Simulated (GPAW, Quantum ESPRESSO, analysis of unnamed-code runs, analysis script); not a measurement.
# Calculated records

AlN (P6_3mc):Al_i, transition levels from a 72-atom cell (Quantum ESPRESSO). The cell holds 73 atoms: 37 Al and 36 N. Its edges and angles: a = 9.345 Å, b = 9.345 Å, c = 9.978 Å, α = 90.0°, β = 90.0°, γ = 120.0°. It derives from AlN (space group P6_3mc). Nearest the centre at fractional (0.768, 0.717, 0.095): Al73 at 0.87 Å, N68 at 1.79 Å, N60 at 1.80 Å, N71 at 1.91 Å, Al70 at 2.01 Å, Al62 at 2.01 Å, Al65 at 2.07 Å, N36 at 2.72 Å. The cell carries charge +2. The calculation used Quantum ESPRESSO plane-wave DFT, PBEsol, GBRV 1.5 PBEsol potentials; relaxation of all atoms of a defect supercell at fixed charge in a uniform background (and 1 further level or step) in Quantum ESPRESSO 7.5 and analysis script, with k points one point (1/4, 1/4, 1/4), cutoff 544.228 eV, 149 bands, potential files Al: al_pbesol_v1.uspp.F.UPF, N: n_pbesol_v1.2.uspp.F.UPF, valence Al: 3.0, N: 5.0 e, potential kinds Al: us, N: us, pp set GBRV 1.5 PBEsol, ecut scale 0.9, cell from relaxed with Quantum ESPRESSO at this level in an earlier run in one of its runs. The gap of the host is 4.08 eV, the formation energy at charge plus 3, Fermi level at the valence top, the exchanged atoms from their elements is -0.08 eV and the formation energy at charge plus 2, Fermi level at the valence top, the exchanged atoms from their elements is 2.71 eV. It took 4 runs, 1.7 h in all on 4 MPI ranks of Arm Neoverse V1, shared host (the runs of this entry). With Quantum ESPRESSO, Al_i has (+3/+2) at 2.79 eV from the valence top, in doubt (see the remarks), in a gap of 4.08 eV (charges +2 to +3 were run). The largest correction, 2.520 eV at charge +3, is 2.348 eV from the point charge and 0.171 eV from the shift. The cell carries charge +2 in a uniform background. The program's warnings: negative rho and the system is metallic, specify occupations. Runs at charge 0 and +1 gave no result, so steps to that charge are missing. Keep in mind: one k-point off the zone centre stands for the whole zone; PBEsol makes the gap too small and tends to spread out bound carriers.

[Hosts, paths, dates, database ids (printed as entryN), source tags and the programs' standing remarks are cut or masked in the printed files.]
